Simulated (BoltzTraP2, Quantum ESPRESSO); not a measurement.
# Band extrema and thermoelectric coefficients of Cs2Se

How do electrons and holes move in Cs2Se? Find the band edges, their curvature and the transport coefficients against doping.

Method: DFT LDA, scalar-relativistic, plane waves, PseudoDojo norm-conserving pseudopotentials, in Quantum ESPRESSO 7.5.

## Step 1: The starting structure

It takes space group R-3m (No. 166, trigonal). The conventional cell has a = 5.978 Å, b = 5.978 Å, c = 14.614 Å, α = 90.00°, β = 90.00°, γ = 120.00°. Nearest to Cs lie 4 Se at 3.66 Å. Nearest to Se lie 8 Cs at 3.66 Å. Farther neighbours and most contacts between anions are not listed.

## Step 2: A first look on a coarse mesh

A cheap first run: it tells metal from semiconductor and sets the mesh and the occupations of what follows.

Input file probe.in:

```
&CONTROL
  calculation = 'scf'
  prefix      = 'x'
  outdir      = './tmp'
  pseudo_dir  = './pseudo'
  tprnfor     = .true.
  tstress     = .true.
  verbosity   = 'high'
/
&SYSTEM
  ibrav       = 0
  nat         = 3
  ntyp        = 2
  ecutwfc     = 86.0
  occupations = 'smearing'
  smearing    = 'gaussian'
  degauss     = 0.01
/
&ELECTRONS
  conv_thr         = 1.0d-07
  mixing_beta      = 0.7
  electron_maxstep = 100
/
ATOMIC_SPECIES
 Cs    132.9055  Cs.upf
 Se     78.9710  Se.upf
CELL_PARAMETERS angstrom
     2.988946144    1.725668861    4.871402000
    -2.988946144    1.725668861    4.871402000
     0.000000000   -3.451337722    4.871402000
ATOMIC_POSITIONS crystal
 Cs     0.749450000   0.749450000   0.749450000
 Cs     0.250550000   0.250550000   0.250550000
 Se     0.000000000   0.000000000   0.000000000
K_POINTS automatic
 6 6 6 0 0 0
```

On the command line:

```
> OMP_NUM_THREADS=1 mpirun -n 4 pw.x -nk 4 -in probe.in > probe.out
```

Output:

```text
Program PWSCF v.7.5

     This program is part of the open-source Quantum ESPRESSO suite
     for quantum simulation of materials; please cite
         "P. Giannozzi et al., J. Phys.:Condens. Matter 21 395502 (2009);
         "P. Giannozzi et al., J. Phys.:Condens. Matter 29 465901 (2017);
         "P. Giannozzi et al., J. Chem. Phys. 152 154105 (2020);
     in publications or presentations arising from this work. More details at

     Message from routine setup:
     using ibrav=0 with symmetry is DISCOURAGED, use correct ibrav instead

     G-vector sticks info
     --------------------
     sticks:   dense  smooth     PW     G-vecs:    dense   smooth      PW
     Sum        3033    3033    847               109759   109759   16361

     Using Slab Decomposition

     bravais-lattice index     =            0
     lattice parameter (alat)  =      11.2819  a.u.
     unit-cell volume          =    1017.3664 (a.u.)^3
     number of atoms/cell      =            3
     number of atomic types    =            2
     number of electrons       =        34.00
     number of Kohn-Sham states=           21
     kinetic-energy cutoff     =      86.0000  Ry
     charge density cutoff     =     344.0000  Ry
     scf convergence threshold =      1.0E-07
     mixing beta               =       0.7000
     number of iterations used =            8  plain     mixing
     Exchange-correlation= SLA  PW   NOGX NOGC
                           (   1   4   0   0   0   0   0)

     celldm(1)=  11.281885  celldm(2)=   0.000000  celldm(3)=   0.000000
     celldm(4)=   0.000000  celldm(5)=   0.000000  celldm(6)=   0.000000

     crystal axes: (cart. coord. in units of alat)
               a(1) = (   0.500651   0.289051   0.815964 )
               a(2) = (  -0.500651   0.289051   0.815964 )
               a(3) = (   0.000000  -0.578102   0.815964 )

     reciprocal axes: (cart. coord. in units 2 pi/alat)
               b(1) = (  0.998699  0.576599  0.408515 )
               b(2) = ( -0.998699  0.576599  0.408515 )
               b(3) = (  0.000000 -1.153199  0.408515 )

     PseudoPot. # 1 for Cs read from file:
     ./pseudo/Cs.upf
     Pseudo is Norm-conserving + core correction, Zval =  9.0
     Using radial grid of 2328 points,  8 beta functions with:
                l(1) =   0
                l(2) =   0
                l(3) =   1
                l(4) =   1
                l(5) =   2
                l(6) =   2
                l(7) =   3
                l(8) =   3

     PseudoPot. # 2 for Se read from file:
     ./pseudo/Se.upf
     Pseudo is Norm-conserving + core correction, Zval = 16.0
     Using radial grid of 1198 points,  6 beta functions with:
                l(1) =   0
                l(2) =   0
                l(3) =   1
                l(4) =   1
                l(5) =   2
                l(6) =   2

     atomic species   valence    mass     pseudopotential
     Cs                9.00   132.90550     Cs( 1.00)
     Se               16.00    78.97100     Se( 1.00)

     12 Sym. Ops., with inversion, found

                                    s                        frac. trans.

      isym =  1     identity

 cryst.   s( 1) = (     1          0          0      )
                  (     0          1          0      )
                  (     0          0          1      )

 cart.    s( 1) = (  1.0000000 -0.0000000 -0.0000000 )
                  (  0.0000000  1.0000000 -0.0000000 )
                  ( -0.0000000 -0.0000000  1.0000000 )

      isym =  2     180 deg rotation - cart. axis [1,0,0]

 cryst.   s( 2) = (     0         -1          0      )
                  (    -1          0          0      )
                  (     0          0         -1      )

 cart.    s( 2) = (  1.0000000  0.0000000  0.0000000 )
                  (  0.0000000 -1.0000000  0.0000000 )
                  ( -0.0000000  0.0000000 -1.0000000 )

      isym =  3     120 deg rotation - cryst. axis [0,0,1]

 cryst.   s( 3) = (     0          1          0      )
                  (     0          0          1      )
                  (     1          0          0      )

 cart.    s( 3) = ( -0.5000000 -0.8660254 -0.0000000 )
                  (  0.8660254 -0.5000000 -0.0000000 )
                  ( -0.0000000  0.0000000  1.0000000 )

      isym =  4     120 deg rotation - cryst. axis [0,0,-1]

 cryst.   s( 4) = (     0          0          1      )
                  (     1          0          0      )
                  (     0          1          0      )

 cart.    s( 4) = ( -0.5000000  0.8660254 -0.0000000 )
                  ( -0.8660254 -0.5000000 -0.0000000 )
                  (  0.0000000 -0.0000000  1.0000000 )

      isym =  5     180 deg rotation - cryst. axis [0,1,0]

 cryst.   s( 5) = (    -1          0          0      )
[...]
cart.    s( 5) = ( -0.5000000 -0.8660254  0.0000000 )
[...]
isym =  6     180 deg rotation - cryst. axis [1,1,0]

 cryst.   s( 6) = (     0          0         -1      )
[...]
cart.    s( 6) = ( -0.5000000  0.8660254  0.0000000 )
[...]
isym =  7     inversion

 cryst.   s( 7) = (    -1          0          0      )
[...]
cart.    s( 7) = ( -1.0000000  0.0000000  0.0000000 )
[...]
isym =  8     inv. 180 deg rotation - cart. axis [1,0,0]

 cryst.   s( 8) = (     0          1          0      )
[...]
cart.    s( 8) = ( -1.0000000 -0.0000000 -0.0000000 )
[...]
isym =  9     inv. 120 deg rotation - cryst. axis [0,0,1]

 cryst.   s( 9) = (     0         -1          0      )
[...]
cart.    s( 9) = (  0.5000000  0.8660254  0.0000000 )
[...]
isym = 10     inv. 120 deg rotation - cryst. axis [0,0,-1]

 cryst.   s(10) = (     0          0         -1      )
[...]
cart.    s(10) = (  0.5000000 -0.8660254  0.0000000 )
[...]
isym = 11     inv. 180 deg rotation - cryst. axis [0,1,0]

 cryst.   s(11) = (     1          0          0      )
                  (     0          0          1      )
                  (     0          1          0      )

 cart.    s(11) = (  0.5000000  0.8660254 -0.0000000 )
                  (  0.8660254 -0.5000000 -0.0000000 )
                  ( -0.0000000 -0.0000000  1.0000000 )

      isym = 12     inv. 180 deg rotation - cryst. axis [1,1,0]

 cryst.   s(12) = (     0          0          1      )
                  (     0          1          0      )
                  (     1          0          0      )

[...]
k =-0.0000 0.3844 0.0681 ( 13716 PWs)   bands (ev):

[...]
k =-0.1664-0.0961 0.3404 ( 13710 PWs)   bands (ev):

[...]
k =-0.1664 0.8649-0.0000 ( 13691 PWs)   bands (ev):

[...]
k =-0.1664 0.6727 0.0681 ( 13684 PWs)   bands (ev):

[...]
k =-0.1664 0.4805 0.1362 ( 13701 PWs)   bands (ev):

[...]
k = 0.6658 0.3844-0.3404 ( 13699 PWs)   bands (ev):

[...]
k = 0.6658 0.1922-0.2723 ( 13698 PWs)   bands (ev):

[...]
k = 0.6658-0.0000-0.2043 ( 13686 PWs)   bands (ev):

[...]
occupation numbers
[...]
k = 0.4993 0.2883-0.2043 ( 13695 PWs)   bands (ev):

[...]
occupation numbers
[...]
k =-0.0000 0.0000 0.4085 ( 13689 PWs)   bands (ev):

[...]
occupation numbers
[...]
k =-0.0000 0.9610 0.0681 ( 13702 PWs)   bands (ev):

[...]
occupation numbers
[...]
k =-0.0000 0.7688 0.1362 ( 13692 PWs)   bands (ev):

[...]
3.6428   6.4487   7.6910   8.4168   8.4783

     occupation numbers
[...]
1.0000   0.0000   0.0000   0.0000   0.0000

          k = 0.8322 0.4805-0.2723 ( 13706 PWs)   bands (ev):

[...]
3.5883   6.7265   7.8166   8.0663   8.2135

     occupation numbers
[...]
1.0000   0.0000   0.0000   0.0000   0.0000

          k = 0.8322 0.2883-0.2043 ( 13686 PWs)   bands (ev):

   -41.5006 -41.5004 -41.5004 -41.4987 -41.4987 -17.6093 -17.6066  -6.6471
    -4.7962  -4.5167  -4.4400  -4.3436  -4.0739  -4.0706   3.4180   3.4409
     3.6896   6.5098   7.8038   7.9245   8.3299

     occupation numbers
     1.0000   1.0000   1.0000   1.0000   1.0000   1.0000   1.0000   1.0000
     1.0000   1.0000   1.0000   1.0000   1.0000   1.0000   1.0000   1.0000
     1.0000   0.0000   0.0000   0.0000   0.0000

          k = 0.0000 0.0000-0.6128 ( 13702 PWs)   bands (ev):

   -41.5006 -41.5004 -41.5004 -41.4987 -41.4987 -17.6110 -17.6067  -6.5870
    -4.4743  -4.4321  -4.4321  -4.4144  -4.4144  -4.1796   3.4011   3.5273
     3.5273   7.0194   7.9420   7.9994   7.9994

     occupation numbers
     1.0000   1.0000   1.0000   1.0000   1.0000   1.0000   1.0000   1.0000
     1.0000   1.0000   1.0000   1.0000   1.0000   1.0000   1.0000   1.0000
     1.0000   0.0000   0.0000   0.0000   0.0000

     the Fermi energy is     4.5760 ev

!    total energy              =    -336.36184610 Ry
     estimated scf accuracy    <          9.9E-09 Ry
     smearing contrib. (-TS)   =      -0.00000000 Ry
     internal energy E=F+TS    =    -336.36184610 Ry

     The total energy is F=E-TS. E is the sum of the following terms:
     one-electron contribution =    -215.78154241 Ry
     hartree contribution      =     114.67566892 Ry
     xc contribution           =     -75.22681771 Ry
     ewald contribution        =    -160.02915491 Ry

     convergence has been achieved in   8 iterations

     Forces acting on atoms (cartesian axes, Ry/au):

     atom    1 type  1   force =     0.00000000    0.00000000    0.00032436
     atom    2 type  1   force =     0.00000000   -0.00000000   -0.00032436
     atom    3 type  2   force =     0.00000000    0.00000000    0.00000000
     The non-local contrib.  to forces
     atom    1 type  1   force =     0.00000000   -0.00000000   -0.00010930
     atom    2 type  1   force =     0.00000000    0.00000000    0.00010930
     atom    3 type  2   force =     0.00000000    0.00000000    0.00000000
     The ionic contribution  to forces
     atom    1 type  1   force =     0.00000000    0.00000000    0.01245987
     atom    2 type  1   force =     0.00000000   -0.00000000   -0.01245987
     atom    3 type  2   force =     0.00000000    0.00000000   -0.00000000
     The local contribution  to forces
     atom    1 type  1   force =    -0.00000000   -0.00000000   -0.01201352
     atom    2 type  1   force =     0.00000000    0.00000000    0.01201352
     atom    3 type  2   force =     0.00000000    0.00000000    0.00000000
     The core correction contribution to forces
     atom    1 type  1   force =    -0.00000000    0.00000000   -0.00005756
     atom    2 type  1   force =     0.00000000   -0.00000000    0.00005756
     atom    3 type  2   force =    -0.00000000   -0.00000000    0.00000000
     The Hubbard contrib.    to forces
     atom    1 type  1   force =     0.00000000    0.00000000    0.00000000
     atom    2 type  1   force =     0.00000000    0.00000000    0.00000000
     atom    3 type  2   force =     0.00000000    0.00000000    0.00000000
     The SCF correction term to forces
     atom    1 type  1   force =     0.00000000    0.00000000    0.00004487
     atom    2 type  1   force =    -0.00000000   -0.00000000   -0.00004487
     atom    3 type  2   force =    -0.00000000    0.00000000    0.00000000

     Total force =     0.000459     Total SCF correction =     0.000063
     SCF correction compared to forces is large: reduce conv_thr to get better values

     Computing stress (Cartesian axis) and pressure

          total   stress  (Ry/bohr**3)                   (kbar)     P=      -14.72
  -0.00010000  -0.00000000  -0.00000000          -14.71       -0.00       -0.00
  -0.00000000  -0.00010000  -0.00000000           -0.00      -14.71       -0.00
   0.00000000  -0.00000000  -0.00010019            0.00       -0.00      -14.74

     kinetic stress (kbar)  17082.47      0.00      0.00
                                0.00  17082.47      0.00
                               -0.00      0.00  17081.91

     local   stress (kbar)  -5545.99     -0.00     -0.00
                               -0.00  -5545.99     -0.00
                               -0.00     -0.00  -5445.66

     nonloc. stress (kbar)  -6857.61      0.00      0.00
                                0.00  -6857.61      0.00
                                0.00      0.00  -6857.72

     hartree stress (kbar)   5540.42     -0.00     -0.00
                               -0.00   5540.42      0.00
                               -0.00      0.00   5500.58

     exc-cor stress (kbar)   3278.04      0.00      0.00
                                0.00   3278.04      0.00
                                0.00      0.00   3278.04

     corecor stress (kbar)  -5818.89      0.00      0.00
                                0.00  -5818.89      0.00
                                0.00      0.00  -5818.90

     ewald   stress (kbar)  -7693.14      0.00      0.00
                                0.00  -7693.14      0.00
                                0.00      0.00  -7752.98

     hubbard stress (kbar)      0.00      0.00      0.00
                                0.00      0.00      0.00
                                0.00      0.00      0.00

     DFT-D   stress (kbar)      0.00      0.00      0.00
[...]
XDM     stress (kbar)      0.00      0.00      0.00
[...]
dft-nl  stress (kbar)      0.00      0.00      0.00
                                0.00      0.00      0.00
                                0.00      0.00      0.00

     TS-vdW  stress (kbar)      0.00      0.00      0.00
                                0.00      0.00      0.00
                                0.00      0.00      0.00

     MDB     stress (kbar)      0.00      0.00      0.00
                                0.00      0.00      0.00
                                0.00      0.00      0.00

     3D-RISM stress (kbar)      0.00      0.00      0.00
                                0.00      0.00      0.00
                                0.00      0.00      0.00

     Writing all to output data dir ./tmp/x.save/ :
     XML data file, charge density, pseudopotentials, collected wavefunctions

   JOB DONE.
```

Elapsed: 45 s, on 4 MPI ranks of Arm Neoverse V2, shared host; peak memory 0.19 GiB.

This step gave:

```
free energy                  : -4576.4361 eV
energy per atom              : -1525.4787 eV
volume per atom              : 50.25 Å³
pressure                     : -1.472 GPa
gap on the ground-state mesh : 1.538 eV
```

The cell starts stretched (-1.5 GPa), and the mesh shows a gap of 1.54 eV.

(Continued in part 2 of 5.)

[Launcher and loader lines and one remark on files are left out of these logs.]

[Logs are printed without paths, hosts, clocks, repeated set-up lines and the standing remarks that a program may print on its own settings, such as how far it seeks lower states.]

[Hosts, paths, dates, database ids (printed as entryN), source tags and the programs' standing remarks are cut or masked in the printed files.]
